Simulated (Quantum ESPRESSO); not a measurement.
# MnCO3: parallel and opposed starts, part 2 of 2

Wanted: the moments of MnCO3 and the energy of each order that was tried.

Quantum ESPRESSO 7.5; LDA; plane waves with GBRV 1.5 LDA potentials, no spin-orbit coupling.

So far, absolute magnetization (μB): step 2 (run 1, typed as ferro ++) 10.

**3. Run 2 (antiferro +−)**

File pw.in:

```
&CONTROL
  calculation = 'scf'
  prefix = 'pwscf'
  outdir = './tmp'
  pseudo_dir = './pseudo'
  disk_io = 'nowf'
/
&SYSTEM
  ibrav = 0
  celldm(1) = 8
  nat = 10
  ntyp = 4
  ecutwfc = 40
  ecutrho = 280
  nbnd = 50
  occupations = 'smearing'
  smearing = 'fd'
  degauss = 0.00367493
  nspin = 2
  starting_magnetization(1) = 0.3
  starting_magnetization(2) = -0.3
  starting_magnetization(3) = 0
  starting_magnetization(4) = 0
/
&ELECTRONS
  conv_thr = 2d-08
  electron_maxstep = 150
  mixing_beta = 0.3
/
ATOMIC_SPECIES
Mn1    54.9380 mn_lda_v1.5.uspp.F.UPF
Mn2    54.9380 mn_lda_v1.5.uspp.F.UPF
C      12.0110 c_lda_v1.2.uspp.F.UPF
O      15.9990 o_lda_v1.2.uspp.F.UPF
CELL_PARAMETERS alat
   0.5642953246049    0.3257960575594    1.2210413062477
  -0.5642953246049    0.3257960575594    1.2210413062477
   0.0000000000000   -0.6515921151189    1.2210413062477
ATOMIC_POSITIONS crystal
Mn1     0.9898762800    0.9898762800    0.9898762800
Mn2     0.4898762800    0.4898762800    0.4898762800
C       0.7403212100    0.7403212100    0.7403212100
C       0.2403212100    0.2403212100    0.2403212100
O       0.2410439500    0.5101445800    0.9694996900
O       0.9694996900    0.2410439500    0.5101445800
O       0.5101445800    0.9694996900    0.2410439500
O       0.4694996900    0.0101445800    0.7410439500
O       0.0101445800    0.7410439500    0.4694996900
O       0.7410439500    0.4694996900    0.0101445800
K_POINTS automatic
6 6 6 0 0 0
```

Run with:

```console
$ OMP_NUM_THREADS=1 mpirun -n 4 pw.x -nk 4 -in pw.in > pw.out
```

The log of the run:

```text
[banner, memory and clock lines left out]
Program PWSCF v.7.5 starts

     Message from routine setup:
     using ibrav=0 with symmetry is DISCOURAGED, use correct ibrav instead

     bravais-lattice index     =            0
     lattice parameter (alat)  =       8.0000  a.u.
     unit-cell volume          =     689.6105 (a.u.)^3
     number of atoms/cell      =           10
     number of atomic types    =            4
     number of electrons       =        74.00
     number of Kohn-Sham states=           50
     kinetic-energy cutoff     =      40.0000  Ry
     charge density cutoff     =     280.0000  Ry
     scf convergence threshold =      2.0E-08
     mixing beta               =       0.3000
     number of iterations used =            8  plain     mixing
     Exchange-correlation= SLA  PZ   NOGX NOGC
                           (   1   1   0   0   0   0   0)

     celldm(1)=   8.000000  celldm(2)=   0.000000  celldm(3)=   0.000000
     celldm(4)=   0.000000  celldm(5)=   0.000000  celldm(6)=   0.000000

     crystal axes: (cart. coord. in units of alat)
               a(1) = (   0.564295   0.325796   1.221041 )
               a(2) = (  -0.564295   0.325796   1.221041 )
               a(3) = (   0.000000  -0.651592   1.221041 )

     reciprocal axes: (cart. coord. in units 2 pi/alat)
               b(1) = (  0.886061  0.511567  0.272991 )
               b(2) = ( -0.886061  0.511567  0.272991 )
               b(3) = (  0.000000 -1.023135  0.272991 )

     PseudoPot. # 1 for Mn read from file:
     mn_lda_v1.5.uspp.F.UPF
     Pseudo is Ultrasoft + core correction, Zval = 15.0

     PseudoPot. # 2 for Mn read from file:
     mn_lda_v1.5.uspp.F.UPF
     Pseudo is Ultrasoft + core correction, Zval = 15.0

     PseudoPot. # 3 for C  read from file:
     c_lda_v1.2.uspp.F.UPF
     Pseudo is Ultrasoft + core correction, Zval =  4.0

     PseudoPot. # 4 for O  read from file:
     o_lda_v1.2.uspp.F.UPF
     Pseudo is Ultrasoft + core correction, Zval =  6.0

     atomic species   valence    mass     pseudopotential
     Mn1              15.00    54.93800     Mn( 1.00)
     Mn2              15.00    54.93800     Mn( 1.00)
     C                 4.00    12.01100     C ( 1.00)
     O                 6.00    15.99900     O ( 1.00)

     Starting magnetic structure
     atomic species   magnetization
     Mn1             0.300
     Mn2            -0.300
     C               0.000
     O               0.000

      3 Sym. Ops. (no inversion) found

   Cartesian axes

     site n.     atom                  positions (alat units)
         1        Mn1    tau(   1) = (  -0.0000000  -0.0000000   3.6260395  )
         2        Mn2    tau(   2) = (   0.0000000  -0.0000000   1.7944775  )
         3        C      tau(   3) = (  -0.0000000  -0.0000000   2.7118883  )
         4        C      tau(   4) = (  -0.0000000  -0.0000000   0.8803264  )
         5        O      tau(   5) = (  -0.1518522  -0.3869841   2.1010314  )
         6        O      tau(   6) = (   0.4110642   0.0619842   2.1010314  )
         7        O      tau(   7) = (  -0.2592119   0.3249999   2.1010314  )
         8        O      tau(   8) = (   0.2592119  -0.3265922   1.4905107  )
         9        O      tau(   9) = (  -0.4124431  -0.0611880   1.4905107  )
        10        O      tau(  10) = (   0.1532312   0.3877802   1.4905107  )

     number of k points=    40  Fermi-Dirac smearing, width (Ry)=  0.0037
                       cart. coord. in units 2pi/alat
        k(    1) = (   0.0000000   0.0000000   0.0000000), wk =   0.0046296
        k(    2) = (   0.0000000  -0.1705225   0.0454985), wk =   0.0277778
        k(    3) = (   0.0000000  -0.3410450   0.0909970), wk =   0.0277778
        k(    4) = (   0.0000000   0.5115675  -0.1364955), wk =   0.0138889
        k(    5) = (  -0.1476768  -0.0852612   0.0909970), wk =   0.0277778
        [... 35 further k-points ...]

     Dense  grid:    54509 G-vectors     FFT dimensions: (  60,  60,  60)

     Smooth grid:    23535 G-vectors     FFT dimensions: (  45,  45,  45)

     Check: negative core charge=   -0.000031
     Generating pointlists ...
     new r_m :   0.2128 (alat units)  1.7028 (a.u.) for type    1
     new r_m :   0.2128 (alat units)  1.7028 (a.u.) for type    2
     new r_m :   0.1258 (alat units)  1.0068 (a.u.) for type    3
     new r_m :   0.1258 (alat units)  1.0068 (a.u.) for type    4

     Initial potential from superposition of free atoms

     starting charge      72.9998, renormalised to      74.0000
     Starting wfcs are   58 randomized atomic wfcs

     Self-consistent Calculation

     iteration #  1     ecut=    40.00 Ry     beta= 0.30
     Davidson diagonalization with overlap
     ethr =  1.00E-02,  avg # of iterations =  3.0

     total energy              =    -639.08080726 Ry
     estimated scf accuracy    <       1.18990570 Ry

     total magnetization       =     0.00 Bohr mag/cell
     absolute magnetization    =     9.48 Bohr mag/cell

     iteration #  2     ecut=    40.00 Ry     beta= 0.30
     Davidson diagonalization with overlap
     ethr =  1.61E-03,  avg # of iterations =  2.0

     total energy              =    -639.25762504 Ry
     estimated scf accuracy    <       0.08570339 Ry

     total magnetization       =     0.00 Bohr mag/cell
     absolute magnetization    =     9.37 Bohr mag/cell

     [... further iterations left out ...]

     iteration # 11     ecut=    40.00 Ry     beta= 0.30
     Davidson diagonalization with overlap
     ethr =  1.82E-10,  avg # of iterations =  3.0

     negative rho (up, down):  6.775E-05 6.775E-05

     total energy              =    -639.26235667 Ry
     estimated scf accuracy    <       0.00000003 Ry

     total magnetization       =     0.00 Bohr mag/cell
     absolute magnetization    =     9.41 Bohr mag/cell

     iteration # 12     ecut=    40.00 Ry     beta= 0.30
     Davidson diagonalization with overlap
     ethr =  3.66E-11,  avg # of iterations =  3.0

     negative rho (up, down):  6.752E-05 6.751E-05

     Magnetic moment per site  (integrated on atomic sphere of radius R)
     atom   1 (R=0.213)  charge= 12.4942  magn=  4.1217
     atom   2 (R=0.213)  charge= 12.4942  magn= -4.1217
     atom   3 (R=0.126)  charge=  1.3137  magn=  0.0001
     atom   4 (R=0.126)  charge=  1.3137  magn= -0.0001
     atom   5 (R=0.126)  charge=  3.3130  magn=  0.0002
     atom   6 (R=0.126)  charge=  3.3130  magn=  0.0002
     atom   7 (R=0.126)  charge=  3.3130  magn=  0.0002
     atom   8 (R=0.126)  charge=  3.3130  magn= -0.0002
     atom   9 (R=0.126)  charge=  3.3130  magn= -0.0002
     atom  10 (R=0.126)  charge=  3.3130  magn= -0.0002

     End of self-consistent calculation

     [... lines left out ...]
     the Fermi energy is     8.8687 ev

!    total energy              =    -639.26235668 Ry
     estimated scf accuracy    <          1.5E-09 Ry
     smearing contrib. (-TS)   =      -0.00000000 Ry
     internal energy E=F+TS    =    -639.26235668 Ry

     The total energy is F=E-TS. E is the sum of the following terms:
     one-electron contribution =    -326.99946172 Ry
     hartree contribution      =     198.12243738 Ry
     xc contribution           =    -103.18483957 Ry
     ewald contribution        =    -407.20049276 Ry

     total magnetization       =    -0.00 Bohr mag/cell
     absolute magnetization    =     9.41 Bohr mag/cell

     convergence has been achieved in  12 iterations
```

Elapsed: 1.7 min, on 4 MPI ranks of Arm Neoverse V1, shared host; peak memory 0.72 GiB.

Spin moment in the atom's sphere by atom:

| atom | spin moment in the atom's sphere (μB) |
| --- | --- |
| Mn1 | 4.12 |
| Mn2 | -4.12 |
| C3 | 0.00 |
| C4 | 0.00 |
| O5 | 0.00 |
| O6 | 0.00 |
| O7 | 0.00 |
| O8 | 0.00 |
| O9 | 0.00 |
| O10 | 0.00 |

Read from the output:

* smearing term TS: 2.02e-9 eV
* magnetization: 0 μB
* absolute magnetization: 9.411 μB
* final state: antiferromagnetic

Spin density in the ac plane of the conventional cell at fractional y = 0.000, with atoms of Mn and C and O within 0.2 Å of it.

Ten even steps from '_' (-5.1 e/Å³) to '@' (5.1 e/Å³), each cell a mean:
```
@@##++++++========++++++**%%
++++++++==========++++++++++
++++++++++==============++++
============================
++++======================++
++++++==================++++
==========++++++====++======
========++++++++++==========
==========++++++++++++======
==========++++====++========
==========++++==============
..--======================::
__::====================--..
==============++++++========
================++++========
========++++++++++==========
==========++++++++++++======
======++++==++++++++========
++++====================++++
++++====================++++
============================
++++================++==++++
++++++++++==========++++++++
%%**++++++++========++++++##
```
Columns run along a (4.8 Å), rows up along c (15.5 Å), edges of the conventional cell, whose origin can differ from the input's. Atoms in or near the plane, at fractional coordinates: Mn at (0.00, 0.99), Mn at (0.00, 0.49), C at (0.00, 0.74), C at (0.00, 0.24), O at (0.27, 0.24), O at (0.73, 0.74).

Valence density in the ac plane of the conventional cell at fractional y = 0.000, with atoms of Mn and C and O within 0.2 Å of it. It is the smooth field of the valence electrons, not physical close to the nuclei.

Values in e/Å³, 24 rows by 14 columns, each cell a mean:
```
13  8  1  0  0  0  0  0  0  0  0  0  3 13
 1  1  0  1  2  3  2  1  0  0  0  0  0  1
 0  0  0  1  3  4  3  1  0  0  0  0  0  0
 0  0  0  0  0  1  0  0  0  0  0  0  0  0
 0  0  0  0  0  0  0  0  0  0  0  0  0  0
 1  1  0  0  0  0  0  0  1  3  4  3  2  1
 1  1  1  0  0  0  0  0  1  4  5  4  2  1
 0  0  0  0  0  0  0  0  0  0  1  0  0  0
 0  0  0  0  0  0  0  0  0  0  0  0  0  0
 0  0  0  1  2  3  2  1  0  0  0  0  0  0
 0  0  0  1  3  4  2  1  0  0  0  0  0  0
11  5  1  0  0  0  0  0  0  0  0  0  2  9
13  8  1  0  0  0  0  0  0  0  0  0  3 13
 1  0  0  0  0  0  0  1  3  3  2  1  0  1
 0  0  0  0  0  0  0  1  4  4  2  0  0  0
 0  0  0  0  0  0  0  0  1  1  0  0  0  0
 0  0  0  0  0  0  0  0  0  0  0  0  0  0
 1  1  2  4  4  2  0  0  0  0  0  0  1  1
 1  2  3  5  5  2  0  0  0  0  0  0  1  1
 0  0  0  1  1  0  0  0  0  0  0  0  0  0
 0  0  0  0  0  0  0  0  0  0  0  0  0  0
 0  0  0  0  0  0  0  1  3  3  1  0  0  0
 0  0  0  0  0  0  0  1  4  4  2  1  0  0
11  5  1  0  0  0  0  0  0  0  0  0  2 10
```
Columns run along a (4.8 Å), rows up along c (15.5 Å), edges of the conventional cell, whose origin can differ from the input's. Atoms in or near the plane, at fractional coordinates: Mn at (0.00, 0.99), Mn at (0.00, 0.49), C at (0.00, 0.74), C at (0.00, 0.24), O at (0.27, 0.24), O at (0.73, 0.74).

**4. The states side by side**

An order is kept where moments of 0.15 μB or more survive with the typed signs; meshes match where a doubled cell samples the same k points as the first cell.

Orders:

| start | final state | typed order kept | energy over the lowest (meV a seeded atom) | largest site moment (μB) | net moment (μB a cell of the first run) | mesh matched | CPU time (s) |
| --- | --- | --- | --- | --- | --- | --- | --- |
| ferro ++ | ferromagnetic | yes | 53.27 | 4.165 | 10 | yes | 352.9 |
| antiferro +- | antiferromagnetic | yes | 0 | 4.122 | 0 | yes | 407 |

**5. What came out**

| Quantity | Value |
| --- | --- |
| lowest state found | antiferromagnetic (from antiferro +-) |
| largest site moment | 4.12 μB |
| next state with moments | ferromagnetic, 53.3 meV a seeded atom higher |

What this shows: Only these 2 starts were compared; other wavevectors, canted and longer-period orders were not. No Hubbard term acts here. In such compounds local and semilocal functionals without one often delocalise the d electrons, and can shrink or lose moments and miss the size, sign and order of the couplings.

[Logs and program files are shortened in this print: banners, set-up blocks, solver, clock and traceback lines can be left out without a mark of their own.]

[Logs are printed without paths, hosts, clocks, repeated set-up lines and the standing remarks that a program may print on its own settings, such as how far it seeks lower states.]

[Hosts, paths, dates, database ids (printed as entryN), source tags and the programs' standing remarks are cut or masked in the printed files.]

[Where a cell is said to come from a database of computed structures, the database is the Materials Project.]
